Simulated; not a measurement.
# Lu_Al (+1) in a 72-atom cell of AlN (P6_3mc), part 2 of 2

How does the lattice of AlN (P6_3mc) respond to Lu_Al at charge +1, and which states lie at the filling edge? The model is a cell of 72 host atoms with 1 Al taken out and 1 Lu put in.

Plane-wave PAW DFT, r2SCAN; relaxation and single points of a defect supercell at fixed charge in a uniform background.

So far: Starting point; Relaxing the atoms, r2SCAN.

## Step 2: Relaxing the atoms, r2SCAN (continued)

Level of this step: plane-wave PAW DFT, r2SCAN; relaxation of all atoms of a defect supercell at fixed charge in a uniform background; PAW set soft_1.

The steps of the relaxation:

| step | energy less that of the first step (eV) | largest force component (eV/Å) |
| --- | --- | --- |
| 1 | 0.0000 | 8.6305 |
| 2 | -4.1808 | 2.6523 |
| 3 | -4.9600 | 0.3156 |
| 4 | -4.9210 | 0.6794 |
| 5 | -5.0075 | 0.0685 |
| 6 | -5.0101 | 0.0668 |
| 7 | -5.0112 | 0.0322 |
| 8 | -5.0117 | 0.0091 |

Relaxation step 4 was tried and not accepted.

The atoms that moved most (Å, from the sites as typed, ahead of the random displacement, the mean shift of all atoms taken out):

| atom | dx | dy | dz | length |
| --- | --- | --- | --- | --- |
| N35 | 0.270 | -0.155 | -0.101 | 0.328 |
| N11 | -0.191 | -0.091 | -0.071 | 0.223 |
| N43 | -0.016 | 0.203 | -0.068 | 0.215 |
| Lu34 | 0.052 | -0.035 | -0.126 | 0.141 |
| Al33 | 0.062 | -0.034 | -0.107 | 0.128 |
| N40 | 0.006 | -0.004 | 0.124 | 0.124 |
| Al58 | 0.081 | 0.021 | 0.035 | 0.090 |
| Al26 | 0.022 | -0.080 | 0.035 | 0.090 |

The largest force component ends at 0.0091 eV/Å, within the tolerance of 0.02 eV/Å. The energy fell by 5.01 eV, counted from the randomly displaced start.

Neighbours of Lu34 at the end:

| atom | distance (Å) |
| --- | --- |
| N43 | 2.101 |
| N11 | 2.103 |
| N35 | 2.119 |
| N40 | 2.150 |
| N36 | 2.864 |
| Al33 | 3.057 |
| Al9 | 3.066 |
| Al41 | 3.067 |

## Step 3: Levels and charges at this geometry

The relaxed structure is kept and the sampling changed to a 2×2×2 shifted mesh. This run also reports how far each state near the gap is spread, and the spin density at the nuclei.

The sampling is now a 2×2×2 shifted mesh.

File qp1_M1.point/input.yaml:

```yaml
crystal:
  checkpoint: "../qp1_M1.relax.run"
  host: checkpoint
total_charge: 1
basis:
  ecutwfc: 500
  xc_grid: 2
hamiltonian:
  xc: r2scan
  pseudopotentials: { kind: paw, paw: { folder: soft_1 } }
kpoints:
  mp_grid: { grid: [2, 2, 2], shift: [0.5, 0.5, 0.5] }
magnetization:
  spin_polarized: true
  initial_magnetization: 1
  spin_locking: { lock_magnetization: hard }
scf:
  occupations: { method: fermi_dirac, width: 0.01 }
  max_iter: 100
output:
  forces: true
  eigenvalues: true
  charged_corrections:
    epsilon: [4.49, 4.49, 4.72]
    static_epsilon: [8.15, 8.15, 9.65]
    defect_position: [0.444444, 0.555556, 0.499602]
  eigenstates: { localisation: true }
  populations: true
  efg: {}
checkpoint:
  read: "../qp1_M1.relax.run"
  write: "../qp1_M1.point.run"
  compress: false
  write_wavefunctions: false
  write_every: 100000
```

Launch:

```sh
> dft run input.yaml --threads 4 --pin off --max-ram 7536MiB --backend cpu --events-out ev --progress --plain --runs-dir out
```

Numbers of over 12 decimals in the logs are rounded to 6 here.

What it wrote:

```text
[...]
crystal.checkpoint: the structure is that of <dir>, a `relax` run, at its step 8: its result, under r2scan at a charge of 1 e; 72 atoms read, 0 with a starting moment; crystal.structure_sha256 for this input is
Lu: projections on atomic orbitals take those of the free atom [Kr 4d10] 4f14 5s2 5p6 5d1 6s2, of charge +0.00 (hamiltonian.pseudopotentials.projection_atoms); the dataset's partial waves leave at most 4.6e-5 of an orbital's norm unspanned inside its sphere
Lu: output.efg is read without spin–orbit coupling, which moves field gradients at and beside such atoms by some per cent and up to a factor of two; PAW files take it under magnetization.noncollinear and magnetization.spin_orbit
[...]
Crystal: 72 atoms, lattice volume = 748.907 Å³
Basis set: ecut = 500 eV, 18913 PW (Γ), exchange–correlation on 144×144×150 points (8 copies of the dense FFT grid, shifted against one another)
Bands: 227, of which v1, the nominal top of the filled ones, is band 155 counted from 1 (154 counted from 0)
Symmetry: 1 space group operations
[...]
k-points: 4 of 8 (time reversal used)
[...]
Stability of the state it starts from, as read at its close in the collinear treatment: not read, because the mixer in use, unlike msr1, does not test its closes by its own steps (another_mixer); its run was given moments
Starting moments: Σ|m| = 1 μB on 72 of 72 sites; this step starts from the density that it was given
[...]
SCF iter  13: F=-47635.615643 eV  HF=-47635.615643 eV  |F-HF|=1.14e-9  |Δ(HF+E_count)|=   5.27e-9  Δρ=6.47e-7 (↑6.19e-7 ↓6.47e-7)  dr2=7.06e-9  dr2_τ=1.08e-10  dr2_m=1.56e-10  M=1.000 μB ∫|m|=1.129 μB  ethr=1.08e-11  ⟨swp⟩=3.0  Hψ=3706  notcnv=0
SCF 1 converged in 13 iterations: F = -47635.615643 eV  dr2 = 7.06e-9
[...]
this state was not tested for a lower state beside it, because the mixer in use, unlike msr1, does not test its closes by its own steps (another_mixer; see scf.mixing.algorithm and scf.lower_state_search)
SCF converged after 13 iterations
Magnetization: 1.0000 μB (155.0000 up, 154.0000 down)
Absolute magnetization: 1.1311 μB (∫|ρ↑−ρ↓|, with the PAW one-centre terms)
[...]
Per-site moments (μB) at R_I (Å): [(-9.273091017172254e-5, 0.774690), (0.000248544, 0.765844), (0.00473984, 0.775327), [... 69 left out ...]
Free energy (F): -47635.615643 eV
[...]
Internal energy: -47635.615002 eV  (E = F + TS)
E sigma→0 (E₀):  -47635.615322 eV
Entropy (-TS):   -0.000641 eV (-0.009 meV/atom)
Fermi energy:    7.210619 (↑ 9.893949, ↓ 7.210618) eV
[...]
--- Forces (eV/Å), atoms counted from 1 ---
  atom   1  Al     0.03143663    -0.01883194    -0.01461028
  atom   2  Al    -0.04963855     0.04592206    -0.05185539
  [... 8 atoms left out ...]
  atom  11  N      0.10980364     0.04296071    -0.01060619
  [... 1 atom left out ...]
  atom  13  Al     0.03205320    -0.02957694    -0.05267437
  [... 20 atoms left out ...]
  atom  34  Lu    -0.11379746     0.04871001     0.05155490
  atom  35  N      0.11103391    -0.04520886    -0.03768021
  atom  36  N     -0.03225695     0.02229752     0.01558433
  atom  37  Al     0.02985890    -0.01639959    -0.03450852
  [... 2 atoms left out ...]
  atom  40  N     -0.03890875     0.01626352     0.09011261
  atom  41  Al     0.04039504     0.00278288     0.04399438
  [... 1 atom left out ...]
  atom  43  N      0.02901780    -0.11440234    -0.01992169
  [... 1 atom left out ...]
  atom  45  Al     0.02872197    -0.00459317    -0.04686003
  [... 27 atoms left out ...]
  max |Σ_I F_I| component: 1.58e-2 eV/Å
--- PAW observables at the nuclei: V_zz in 10²¹ V/m², potentials from the cell's mean, atoms counted from 1 ---
  [... 20 lines on atoms farther from the defect left out ...]
  atom  11  N  V_zz =    -1.045618   η = 0.3455   by run symmetry: allowed
            electrostatic potential = -517.124072 V   contact ρ = 1411.800720 e/Å³   contact ρ_s (e/Å³): all electrons +0.081596, valence +0.199058
  [... 2 lines on atoms farther from the defect left out ...]
  atom  13  Al V_zz =    -0.364870   η = 0.7745   by run symmetry: allowed
[...]
atom  34  Lu V_zz =   +10.543588   η = 0.3762   by run symmetry: allowed
[...]
atom  35  N  V_zz =    +4.342783   η = 0.0330   by run symmetry: allowed
[...]
atom  36  N  V_zz =    +0.861211   η = 0.5677   by run symmetry: allowed
[...]
atom  37  Al V_zz =    -0.368951   η = 0.2935   by run symmetry: allowed
[...]
atom  40  N  V_zz =    -1.686268   η = 0.0969   by run symmetry: allowed
[...]
atom  41  Al V_zz =    -1.209503   η = 0.7656   by run symmetry: allowed
[...]
atom  43  N  V_zz =    -1.265872   η = 0.2543   by run symmetry: allowed
[...]
atom  45  Al V_zz =    -0.375167   η = 0.8232   by run symmetry: allowed
[...]
F Makov-Payne    = n/a  (the rows are of the electrons' constant alone; dft place-levels tells what screens the charge)
[...]
--- Band table (eV; the first three rows and the last of 8) ---
[...]
[... further k-points left out ...]
--- Löwdin populations: 72 sites ---
  site symbol       q [e]    m [muB]
     0     Al      1.8500    -0.0009
     1     Al      1.8576    -0.0024
  [... 8 atoms left out ...]
    10      N      5.9325     0.1124
  [... 1 atom left out ...]
    12     Al      1.8613    -0.0005
  [... 20 atoms left out ...]
    33     Lu     24.1544     0.0529
    34      N      5.8190     0.4213
    35      N      6.0217     0.0251
    36     Al      1.8638    -0.0004
  [... 2 atoms left out ...]
    39      N      5.9787     0.0063
    40     Al      1.8543    -0.0034
  [... 1 atom left out ...]
    42      N      5.9379     0.0958
  [... 1 atom left out ...]
    44     Al      1.8611    -0.0005
  [... 27 atoms left out ...]
  spilling = 0.007705 (of n_electrons = 309.000000)
```

Wall time 3 min (4 threads of Arm Neoverse V2, shared host); peak memory 4.8 GiB; 11 min of CPU time.

The column dr2 measures how far the density is from self-consistency, as an energy; F and HF (Harris–Foulkes) agree once it is small.

Under r2SCAN at a 2×2×2 shifted mesh the largest force component on this structure is 0.11 eV/Å, so it isn't at rest in these settings.

States next to the filling edge at the first k-point, on the run's own zero (eigenstates.tsv). The participation number counts the atoms that a state is spread over, of 72; bands count from 0.

| spin | band | energy (eV) | occupation | participation | largest share on | share |
| --- | --- | --- | --- | --- | --- | --- |
| down | 148 | 6.764 | 1.00 | 20.3 | N40 | 0.18 |
| down | 149 | 6.867 | 1.00 | 30.2 | N11 | 0.10 |
| down | 150 | 6.896 | 1.00 | 42.1 | N55 | 0.04 |
| down | 151 | 6.968 | 1.00 | 33.4 | N43 | 0.09 |
| down | 152 | 7.028 | 1.00 | 29.9 | N11 | 0.09 |
| down | 153 | 7.102 | 1.00 | 37.9 | N40 | 0.06 |
| down | 154 | 7.382 | 0.00 | 7.1 | N35 | 0.32 |
| down | 155 | 12.733 | 0.00 | 15.3 | Lu34 | 0.21 |
| down | 156 | 12.936 | 0.00 | 14.5 | Lu34 | 0.23 |
| down | 157 | 13.076 | 0.00 | 13.2 | Lu34 | 0.24 |
| down | 158 | 13.290 | 0.00 | 54.1 | Lu34 | 0.06 |
| up | 149 | 6.741 | 1.00 | 29.8 | N11 | 0.09 |
| up | 150 | 6.856 | 1.00 | 31.2 | N11 | 0.09 |
| up | 151 | 6.892 | 1.00 | 37.7 | N43 | 0.08 |
| up | 152 | 6.940 | 1.00 | 41.9 | N43 | 0.04 |
| up | 153 | 6.989 | 1.00 | 27.5 | N40 | 0.11 |
| up | 154 | 7.069 | 1.00 | 43.1 | N40 | 0.05 |
| up | 155 | 12.717 | 0.00 | 15.0 | Lu34 | 0.22 |
| up | 156 | 12.917 | 0.00 | 14.1 | Lu34 | 0.23 |
| up | 157 | 13.049 | 0.00 | 12.6 | Lu34 | 0.24 |
| up | 158 | 13.277 | 0.00 | 50.8 | Lu34 | 0.07 |
| up | 159 | 13.337 | 0.00 | 32.2 | Lu34 | 0.13 |

Under r2SCAN at the first k-point of a 2×2×2 shifted mesh, the highest filled state is spin down, spread over 38 of 72 atoms, and the lowest empty one, 0.28 eV above it, is spin down, spread over 7 of 72 atoms.

Valence electrons by atom (Löwdin), nearest atoms first, with the excess over far atoms of the same element, which can also hold differences between inequivalent host sites (the log counts sites from 0):

| atom | distance from the centre (Å) | electrons | excess |
| --- | --- | --- | --- |
| Lu34 | 0.14 | 24.154 | - |
| N40 | 2.03 | 5.979 | -0.083 |
| N43 | 2.10 | 5.938 | -0.123 |
| N11 | 2.11 | 5.933 | -0.129 |
| N35 | 2.21 | 5.819 | -0.242 |
| N36 | 2.99 | 6.022 | -0.040 |
| Al45 | 3.12 | 1.861 | 0.009 |
| Al13 | 3.12 | 1.861 | 0.009 |

The largest moments in the atoms' spheres: N35 0.31, N11 0.08, N59 0.07, N27 0.07, N43 0.07, Lu34 0.04 μB.

Isotropic hyperfine couplings from the contact spin densities (Fermi contact term with core polarisation, no dipolar part), the largest:

| atom | isotope | distance from the centre (Å) | contact spin density (e/Å³) | A (MHz) |
| --- | --- | --- | --- | --- |
| Al58 | 27Al | 3.18 | -0.128 | -22.1 |
| Al26 | 27Al | 3.18 | -0.127 | -22.0 |
| N35 | 14N | 2.21 | 0.410 | 19.6 |
| Al33 | 27Al | 3.19 | -0.102 | -17.6 |
| Al50 | 27Al | 5.38 | -0.0393 | -6.8 |
| Al10 | 27Al | 3.15 | -0.0382 | -6.6 |
| Al9 | 27Al | 3.15 | -0.0331 | -5.7 |
| Al42 | 27Al | 3.15 | -0.0316 | -5.5 |
| Al41 | 27Al | 3.14 | -0.0288 | -5.0 |
| Al2 | 27Al | 3.15 | -0.0233 | -4.0 |

From the caveats of place-levels on the r2SCAN run of this state at a 2×2×2 shifted mesh, each cut to its opening words:

- charge +1 (1 μB): a band-filling correction moves a carrier to the host's band edge, which changes its energy by -0.218 eV
- charge +1 (1 μB): its alignment with the host at atomic sites is doubtful: the mean over the far sites moves by -0.0537 eV from their farther parts to their nearer, more than [...]
- charge +1 (1 μB): its displacements don't fall off away from the defect: farther atoms stand 0.015 Å off the host's places
- charge +1 (1 μB): flagged: stability check not made

## Step 4: Results

```
charge                                                                 : +1
total moment                                                           : 1.00 μB, locked in the input
energy gained in the first finished relaxation of this state as set up : 5.01 eV, from the randomly displaced start
largest displacement from the ideal sites                              : 0.33 Å
neighbours of Lu34                                                     : N 2.10, N 2.10, N 2.12, N 2.15, N 2.86, Al 3.06, Al 3.07, Al 3.07 Å
move of Lu34 off its site                                              : 0.14 Å
highest filled state at the first k-point                              : spin down, spread over 38 of 72 atoms
lowest empty state at the first k-point                                : 0.28 eV above it, spin down, spread over 7 of 72 atoms
largest moment in an atom's sphere                                     : 0.31 μB on N35
```

What this shows: At charge +1 the cell relaxes by 5.01 eV from its start (a figure that depends in part on that start) in its first finished relaxation; after the last one (r2SCAN) atoms stand up to 0.33 Å from the ideal sites; at the first k-point the highest filled state is spread over 38 of 72 atoms and the lowest empty one lies 0.28 eV above it. place-levels (r2SCAN) holds charge +1 at 1 μB, and puts (+1/0) at -0.07 eV (with band filling) above the valence top, with a gap of 4.88 eV. The energy fell by 5.012 eV from the randomly displaced start; against the sites as typed, N35 ends farthest off, by 0.33 Å, once the mean shift is taken out. Against a neutral run at the same places, place-levels reads the difference in charge as narrow (1.38 Å where it is widest against the cell, wide from 1.40 Å); the carrier so read can be that of either run. Under r2SCAN at a 2×2×2 shifted mesh, the place-levels run that reads this state adds a band-filling term of -0.22 eV, which it does where it finds carriers beyond a band edge of the host. What this leaves open: r2SCAN makes the gap too small and tends to spread out bound carriers; spin–orbit coupling, which can matter with heavy atoms, is left out; force components of up to 0.11 eV/Å remain in a run at the final settings.

[Logs are printed without paths, hosts, clocks, repeated set-up lines and the standing remarks that a program may print on its own settings, such as how far it seeks lower states.]

[Hosts, paths, dates, database ids (printed as entryN), source tags and the programs' standing remarks are cut or masked in the printed files.]

[A defect's name tells the site on which it was built; relaxed atoms can leave that site.]

[For some hosts the program warned that the k-mesh of the response run may be too coarse for force constants and the static dielectric constant; such warnings are not shown here.]
